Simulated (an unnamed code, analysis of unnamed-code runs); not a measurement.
# Cs_Rb under the (110) surface of RbIO3: energy against depth

How does the energy of Cs_Rb change with depth under the (110) face of RbIO3? Model: a cell of 40 host atoms with 1 Rb taken out and 1 Cs put in, a symmetric slab with vacuum.

Program: the unnamed code. Level of theory: plane-wave PAW DFT, PBE and LDA; a slab with vacuum, neutral defects. Results are calculated unless marked as measured.

Most raw output is cut from this account.

**1. Set-up**

The cell holds 40 atoms: 7 Rb, 1 Cs, 8 I and 24 O. Cell: a = 15.630 Å, b = 11.043 Å, c = 25.000 Å, α = 90.0°, β = 90.0°, γ = 160.4°. It derives from RbIO3 (space group R3m), repeated 2×1×1. Vacuum lies along c. Nearest the centre at fractional (0.271, 0.030, 0.698): Cs3 at 0.00 Å, O20 at 2.92 Å, O39 at 2.94 Å, O40 at 2.95 Å, O35 at 3.01 Å, O19 at 3.08 Å, O16 at 3.28 Å, O18 at 3.53 Å.

Coordinates:

```xyz
40
Lattice="15.6296 0.0000 0.0000 -10.4025 3.7052 0.0000 0.0000 0.0000 25.0000" Properties=species:S:1:pos:R:3
Rb    3.9609    0.1499   10.9196
Rb   -1.2891    1.9615    7.5357
Cs    3.9227    0.1116   17.4537
Rb   -1.2321    2.0115   14.0733
I     0.0219    0.0402   10.7693
I    -5.2907    1.7839    7.5602
I    -0.0806   -0.0600   17.4281
I    -5.1748    1.8982   14.2227
O    -1.3097    2.3978   10.8323
O     3.8697    0.5284    7.5557
O     1.2754    1.0038    6.4998
O    -3.4624    3.2862    9.2455
O     1.7649    1.4858    9.2132
O    -3.7306    3.1310   12.0601
O    -1.3147    2.3922   17.4720
O     3.9009    0.5510   14.2055
O     1.4859    1.2551   12.9477
O    -3.4114    3.3215   15.7863
O     1.7344    1.4553   15.7617
O    -3.9186    2.8740   18.5020
Rb   11.7795    0.1559   10.9319
Rb    6.5244    1.9546    7.5502
Rb   11.7383    0.1153   17.4576
Rb    6.5778    2.0075   14.0761
I     7.8383    0.0411   10.7792
I     2.5219    1.7857    7.5684
I     7.7364   -0.0602   17.4321
I     2.6409    1.8950   14.2268
O     6.5095    2.4015   10.7820
O    11.6919    0.5338    7.5080
O     9.0821    1.0161    6.4932
O     4.3367    3.3087    9.2371
O     9.6010    1.4540    9.2083
O     4.0985    3.1025   12.0508
O     6.4952    2.3889   17.4505
O    11.7092    0.5493   14.1769
O     9.2890    1.2760   12.9445
O     4.3914    3.3345   15.7841
O     9.5568    1.4455   15.7590
O     3.8983    2.8685   18.4990
```

The cell's shortest repeat is 6.4 Å.

**2. The clean slab**

The slab is cut stoichiometric, symmetric and without a dipole, at the in-plane lattice of the database's bulk structure, and all its atoms relax. Miller indices refer to pymatgen's conventional standard cell, whose axes can be ordered otherwise than in the space-group symbol.

slab/input.yaml reads:

```yaml
crystal:
  lattice:
    - [7.814778, 0.0, 0.0]
    - [-10.402462, 3.705155, 0.0]
    - [0.0, 0.0, 25.0]
  atoms:
    - { symbol: Rb, position: [0.5469289, 0.0312859, 0.4362454] }
    - { symbol: Rb, position: [0.5469289, 0.5312859, 0.3087363] }
    - { symbol: Rb, position: [0.5469289, 0.0312859, 0.6912637] }
    - { symbol: Rb, position: [0.5469289, 0.5312859, 0.5637546] }
    - { symbol: I, position: [0.0031506, 0.0021004, 0.4362454] }
    - { symbol: I, position: [0.0031506, 0.5021004, 0.3087363] }
    - { symbol: I, position: [0.0031506, 0.0021004, 0.6912637] }
    - { symbol: I, position: [0.0031506, 0.5021004, 0.5637546] }
    - { symbol: O, position: [0.6750069, 0.6384743, 0.4362454] }
    - { symbol: O, position: [0.6750069, 0.1384743, 0.3087363] }
    - { symbol: O, position: [0.6750069, 0.3557697, 0.2533219] }
    - { symbol: O, position: [0.6750069, 0.8557697, 0.3808311] }
    - { symbol: O, position: [0.6750069, 0.3557697, 0.3641506] }
    - { symbol: O, position: [0.6750069, 0.8557697, 0.4916597] }
    - { symbol: O, position: [0.6750069, 0.6384743, 0.6912637] }
    - { symbol: O, position: [0.6750069, 0.1384743, 0.5637546] }
    - { symbol: O, position: [0.6750069, 0.3557697, 0.5083403] }
    - { symbol: O, position: [0.6750069, 0.8557697, 0.6358494] }
    - { symbol: O, position: [0.6750069, 0.3557697, 0.6191689] }
    - { symbol: O, position: [0.6750069, 0.8557697, 0.7466781] }
basis:
  ecutwfc: 420
  xc_grid: 2
hamiltonian:
  xc: pbe
kpoints:
  mp_grid: { grid: [6, 4, 1] }
scf:
  occupations: { method: fermi_dirac, width: 0.01 }
  max_iter: 100
relax:
  f_tol: 0.01
  max_steps: 100
  random_displacement: { amplitude: 0.03, seed: 4683 }
output:
  forces: true
  eigenvalues: true
```

Command:

```sh
$ dft run input.yaml --threads 4 --pin off --max-ram 6594MiB --backend cpu --events-out ev --progress --plain --runs-dir out
```

It took 6.9 min on 4 threads of Arm Neoverse V1, shared host; peak memory 2.1 GiB; 27 min of CPU time.

Relaxation path:

```csv
step,energy less that of the first step (eV),largest force component (eV/Å)
1,0.0000,2.0509
2,-0.3853,0.5803
3,-0.5117,0.1702
4,-0.5497,0.2043
5,-0.5688,0.1486
6,-0.5792,0.0666
7,-0.5873,0.0677
8,-0.5885,0.0588
9,-0.5890,0.0279
10,-0.5892,0.0046
11,-0.5892,0.0046
```

The atoms that moved most (Å, from the sites as typed, ahead of the random displacement, the mean shift of all atoms taken out):

```csv
atom,dx,dy,dz,length
O11,-0.300,-0.303,0.166,0.458
O20,-0.299,-0.303,-0.165,0.457
O19,0.161,0.131,0.280,0.348
O12,0.161,0.131,-0.280,0.348
O18,0.209,0.156,-0.108,0.283
O13,0.209,0.156,0.108,0.283
O17,-0.095,-0.049,0.236,0.259
O14,-0.095,-0.049,-0.236,0.259
```

Final coordinates:

```xyz
20
Lattice="7.8148 0.0000 0.0000 -10.4025 3.7052 0.0000 0.0000 0.0000 25.0000" Properties=species:S:1:pos:R:3
Rb    3.9660    0.1553   10.9265
Rb   -1.2876    1.9620    7.5412
Rb    3.9150    0.1096   17.4567
Rb   -1.2352    2.0080   14.0720
I     0.0250    0.0435   10.7741
I    -5.2874    1.7870    7.5636
I    -0.0853   -0.0648   17.4341
I    -5.1759    1.8957   14.2238
O    -1.3046    2.4029   10.8092
O     3.8779    0.5330    7.5273
O     1.2736    1.0128    6.4977
O    -3.4661    3.2992    9.2401
O     1.7832    1.4719    9.2111
O    -3.7219    3.1197   12.0546
O    -1.3225    2.3864   17.4698
O     3.8967    0.5498   14.1889
O     1.4794    1.2666   12.9435
O    -3.4179    3.3250   15.7870
O     1.7354    1.4469   15.7579
O    -3.9263    2.8660   18.5006
```

With the common shift taken out, atoms move by up to 0.46 Å from the bulk-cut sites, and by up to 0.28 Å along the normal.

On a dense mesh the slab's energy differs by under 1 meV an atom, so the sampling is kept; the layers are compared at one sampling, where most of this error should cancel, which was not tested.

**3. Does the supercell reconstruct?**

The clean supercell is relaxed from displaced atoms, since a reconstruction that only the larger cell allows would otherwise be counted to the defect.

pristine.relax/input.yaml reads:

```yaml
crystal:
  lattice:
    - [15.629556, 0.0, 0.0]
    - [-10.402462, 3.705155, 0.0]
    - [0.0, 0.0, 25.0]
  atoms:
    - { symbol: Rb, position: [0.28164623, 0.04191691, 0.4370602] }
    - { symbol: Rb, position: [0.270046, 0.52951946, 0.30164775] }
    - { symbol: Rb, position: [0.27017732, 0.02957982, 0.69826917] }
    - { symbol: Rb, position: [0.28167674, 0.54195497, 0.5628783] }
[... 30 atom lines left out ...]
    - { symbol: O, position: [0.84406067, 0.64407913, 0.69879351] }
    - { symbol: O, position: [0.84807128, 0.14837864, 0.5675562] }
    - { symbol: O, position: [0.82217727, 0.34184974, 0.51773992] }
    - { symbol: O, position: [0.87859938, 0.89740959, 0.63148195] }
    - { symbol: O, position: [0.87093679, 0.3904989, 0.63031769] }
    - { symbol: O, position: [0.76360398, 0.7735053, 0.74002425] }
basis:
  ecutwfc: 420
  xc_grid: 2
hamiltonian:
  xc: pbe
kpoints:
  mp_grid: { grid: [3, 4, 1] }
scf:
  occupations: { method: fermi_dirac, width: 0.01 }
  max_iter: 80
output:
  forces: true
relax:
  f_tol: 0.015
  max_steps: 80
  random_displacement: { amplitude: 0.05, seed: 4692 }
```

The job ended after 7 min (4 threads; peak memory 5.5 GiB; 28 min of CPU time).

Atoms end at most 0.03 Å from the small cell's positions, so the small cell's structure is at least a local minimum.

**4. The defect, layer by layer**

Each layer's defect is relaxed from random displacements. Layer 1 is shown in full.

layer1_M0.relax/input.yaml reads:

```yaml
crystal:
  lattice:
    - [15.629556, 0.0, 0.0]
    - [-10.402462, 3.705155, 0.0]
    - [0.0, 0.0, 25.0]
  atoms:
    - { symbol: Rb, position: [0.28034342, 0.0404459, 0.43678221] }
    - { symbol: Rb, position: [0.26986258, 0.52938617, 0.30142893] }
    - { symbol: Cs, position: [0.27102855, 0.03012046, 0.69814724] }
    - { symbol: Rb, position: [0.28250553, 0.54289936, 0.56293074] }
    - { symbol: I, position: [0.00862754, 0.01085957, 0.43077205] }
    - { symbol: I, position: [-0.0180571, 0.48147435, 0.30240888] }
    - { symbol: I, position: [-0.01594193, -0.01620025, 0.69712579] }
    - { symbol: I, position: [0.00987968, 0.5123037, 0.56890654] }
[... 28 atom lines left out ...]
    - { symbol: O, position: [0.82352489, 0.34437396, 0.51778137] }
    - { symbol: O, position: [0.87994166, 0.89995138, 0.63136279] }
    - { symbol: O, position: [0.87111095, 0.39012737, 0.63035955] }
    - { symbol: O, position: [0.7646982, 0.77419622, 0.73995971] }
basis:
  ecutwfc: 420
  xc_grid: 2
hamiltonian:
  xc: pbe
kpoints:
  mp_grid: { grid: [3, 4, 1] }
scf:
  occupations: { method: fermi_dirac, width: 0.01 }
  max_iter: 80
output:
  forces: true
relax:
  f_tol: 0.03
  max_steps: 90
  random_displacement: { amplitude: 0.05, seed: 4684 }
```

Run time: 9.7 min. Hardware: 4 threads; peak memory 4.8 GiB; 38 min of CPU time.

The steps of the relaxation:

```csv
step,energy less that of the first step (eV),largest force component (eV/Å)
1,0.0000,2.9983
2,-0.6112,0.7451
3,-0.7451,0.2866
4,-0.7468,0.3829
5,-0.7903,0.0833
6,-0.7928,0.0518
7,-0.7932,0.0367
8,-0.7648,0.3815
9,-0.7952,0.0131
```

Relaxation step 8 was tried and not accepted.

The atoms that moved most (Å, from the sites as typed, ahead of the random displacement, the mean shift of all atoms taken out):

```csv
atom,dx,dy,dz,length
Cs3,-0.012,-0.028,0.308,0.310
O40,-0.009,0.172,0.081,0.191
O20,0.170,-0.034,0.063,0.184
O15,0.136,0.057,-0.032,0.151
O35,-0.121,-0.078,-0.016,0.145
Rb23,0.055,0.030,-0.094,0.113
O38,-0.096,0.041,0.038,0.111
O18,0.034,-0.077,0.028,0.089
```

The relaxed structure:

```xyz
40
Lattice="15.6296 0.0000 0.0000 -10.4025 3.7052 0.0000 0.0000 0.0000 25.0000" Properties=species:S:1:pos:R:3
Rb    3.9502    0.1510   10.9153
Rb   -1.3002    1.9553    7.5409
Cs    3.9053    0.0807   17.7631
Rb   -1.2428    1.9970   14.0363
I     0.0099    0.0343   10.7663
I    -5.3018    1.7798    7.5574
I    -0.0936   -0.0282   17.4256
I    -5.1955    1.8961   14.2104
O    -1.3204    2.3997   10.8102
O     3.8585    0.5234    7.5266
O     1.2590    1.0050    6.4865
O    -3.4836    3.2883    9.2382
O     1.7590    1.4679    9.2001
O    -3.7367    3.1146   12.0541
O    -1.1844    2.4463   17.4411
O     3.9171    0.5532   14.1576
O     1.4896    1.2457   12.9147
O    -3.3824    3.2411   15.8160
O     1.7234    1.3921   15.7263
O    -3.7543    2.8364   18.5668
Rb   11.7683    0.1461   10.9211
Rb    6.5116    1.9535    7.5368
Rb   11.7884    0.1420   17.3650
Rb    6.5657    1.9926   14.1116
I     7.8221    0.0387   10.7707
I     2.5103    1.7797    7.5551
I     7.8133   -0.0694   17.4223
I     2.6362    1.8735   14.2078
O     6.4901    2.3900   10.7910
O    11.6800    0.5281    7.5148
O     9.0734    1.0070    6.4913
O     4.3228    3.2931    9.2375
O     9.5855    1.4590    9.2048
O     4.0814    3.1172   12.0541
O     6.3689    2.3079   17.4361
O    11.6711    0.5312   14.1654
O     9.2654    1.2894   12.9286
O     4.2900    3.3718   15.8231
O     9.5225    1.4508   15.7414
O     3.8837    3.0377   18.5816
```

Neighbours of Cs3 at the end:

```csv
atom,distance (Å)
O20,3.012
O40,3.068
O39,3.113
O35,3.151
O19,3.260
O16,3.636
O18,3.713
I7,3.815
O38,3.840
```

All relaxations:

```csv
layer,depth (Å),moment (μB),outcome,structures computed,largest displacement from the input (Å),time
1,1.05,0,converged,9,0.31,9.7 min
2,4.43,0,converged,9,0.25,9.5 min
```

The relaxation ends 20 meV an atom lower than the displaced start, with a largest force component of 0.013 eV/Å.

**5. Energies and states**

Single points on the relaxed structures give the energies, all at one sampling, and show where the defect's states lie.

layer1_M0.point.pbe/input.yaml reads:

```yaml
crystal:
  lattice:
    - [15.629556, 0.0, 0.0]
    - [-10.402462, 3.705155, 0.0]
    - [0.0, 0.0, 25.0]
  atoms:
    - { symbol: Rb, position: [0.27987335, 0.04076593, 0.43661228] }
    - { symbol: Rb, position: [0.26804262, 0.5277228, 0.30163439] }
    - { symbol: Cs, position: [0.2643722, 0.02179162, 0.71052354] }
[... 15 atom lines left out ...]
    - { symbol: O, position: [0.36033768, 0.37573167, 0.62905016] }
    - { symbol: O, position: [0.26929636, 0.76552122, 0.74267321] }
[... 14 atom lines left out ...]
    - { symbol: O, position: [0.82206092, 0.62288535, 0.69744237] }
[... 3 atom lines left out ...]
    - { symbol: O, position: [0.86987242, 0.39156234, 0.6296578] }
    - { symbol: O, position: [0.79414946, 0.81985242, 0.743264] }
basis:
  ecutwfc: 420
  xc_grid: 2
hamiltonian:
  xc: pbe
kpoints:
  mp_grid: { grid: [3, 4, 1] }
scf:
  occupations: { method: fermi_dirac, width: 0.01 }
  max_iter: 80
output:
  forces: true
  eigenvalues: true
  eigenstates: { localisation: true }
  populations: true
checkpoint:
  write: "../layer1_M0.point.pbe.run"
  compress: false
  write_wavefunctions: false
  write_every: 100000
```

The job ended after 3 min (4 threads; peak memory 5.5 GiB; 12 min of CPU time).

From eigenstates.tsv, first k-point; energies on the run's zero. The participation number counts the atoms that a state is spread over, of 40; bands count from 0.

```csv
spin,band,energy (eV),occupation,participation,largest share on,share
both,170,-0.662,2.00,18.5,O32,0.14
both,171,-0.629,2.00,15.4,O14,0.12
both,172,-0.574,2.00,23.6,O35,0.08
both,173,-0.544,2.00,22.6,O19,0.06
both,174,-0.292,2.00,27.9,O34,0.06
both,175,-0.168,2.00,29.5,O40,0.05
both,176,2.923,0.00,24.1,I28,0.08
both,177,2.955,0.00,26.3,I26,0.06
both,178,3.277,0.00,22.3,I27,0.09
both,179,3.519,0.00,15.6,I27,0.14
both,180,3.530,0.00,15.7,I7,0.14
```

Under PBE, periodic cell with vacuum at the first k-point of a 3×4×1 Γ-centred mesh, the highest filled state is spread over 30 of 40 atoms, and the lowest empty one, 3.09 eV above it, is spread over 24 of 40 atoms.

Löwdin populations of the atoms near the centre, and their excess over far atoms of the same element, which can also hold differences between inequivalent host sites (the log counts sites from 0):

```csv
atom,distance from the centre (Å),electrons,excess
Cs3,0.31,8.154,-
O39,2.94,6.912,0.008
O19,3.08,6.909,0.006
O20,3.10,6.876,-0.028
O40,3.14,6.876,-0.028
O35,3.16,6.924,0.020
O16,3.33,6.913,0.010
O18,3.55,6.898,-0.005
```

Against the clean slab and Rb (bcc) and Cs (bcc):

```csv
layer,depth (Å),total moment (μB),formation energy (eV),against the deepest layer (eV)
1,1.05,0,0.02,-0.04
2,4.43,0,0.06,0.00
```

**6. The same structures under LDA**

LDA on the same structures tests whether the order of the layers belongs to the functional.

layer1_M0.point.lda/input.yaml, as its differences from layer1_M0.point.pbe/input.yaml of step 5:

```diff
@@ -21,3 +21,3 @@
 hamiltonian:
-  xc: pbe
+  xc: lda
 kpoints:
@@ -26,3 +26,3 @@
   occupations: { method: fermi_dirac, width: 0.01 }
-  max_iter: 80
+  max_iter: 100
 output:
@@ -33,3 +33,3 @@
 checkpoint:
-  write: "../layer1_M0.point.pbe.run"
+  write: "../layer1_M0.point.lda.run"
   compress: false
```

Run time: 2.3 min. Hardware: 4 threads; peak memory 5.5 GiB; 9 min of CPU time.

Against the clean slab and Rb (bcc) and Cs (bcc):

```csv
layer,depth (Å),total moment (μB),formation energy (eV),against the deepest layer (eV)
1,1.05,0,-0.10,-0.10
2,4.43,0,0.00,0.00
```

The highest layer obtained now stands −0.10 eV from the deepest, against −0.04 eV before.

**7. Summary of results**

- highest less deepest of the layers obtained (PBE): -0.04 eV
- layer of the lowest energy (PBE): 1
- highest less deepest of the layers obtained (LDA): -0.10 eV
- layer of the lowest energy (LDA): 1

In words: Under PBE Cs_Rb is 0.04 eV lower in layer 1 than in layer 2, 4.4 Å down, so the two sites are alike within the accuracy here. The functionals give the same layer as lowest. The clean slab's gap at this sampling is 3.11 eV. Limits: neutral states alone; one site a layer, which need not be the same crystallographic site in every layer, at most four layers; one defect on one side of the slab, 6.4 Å from its images and with no dipole correction; the deepest layer of so thin a slab is not yet bulk, and the thickness was not varied; the in-plane lattice is the database's, not relaxed here; no adsorbates, no temperature.

[Logs are printed without paths, hosts, clocks, repeated set-up lines and the standing remarks that a program may print on its own settings, such as how far it seeks lower states.]

[Hosts, paths, dates, database ids (printed as entryN), source tags and the programs' standing remarks are cut or masked in the printed files.]

[Maps of the electrostatic potential energy from the unnamed code leave out the sawtooth potential of an applied field or a dipole correction, so their vacuum need not be flat.]
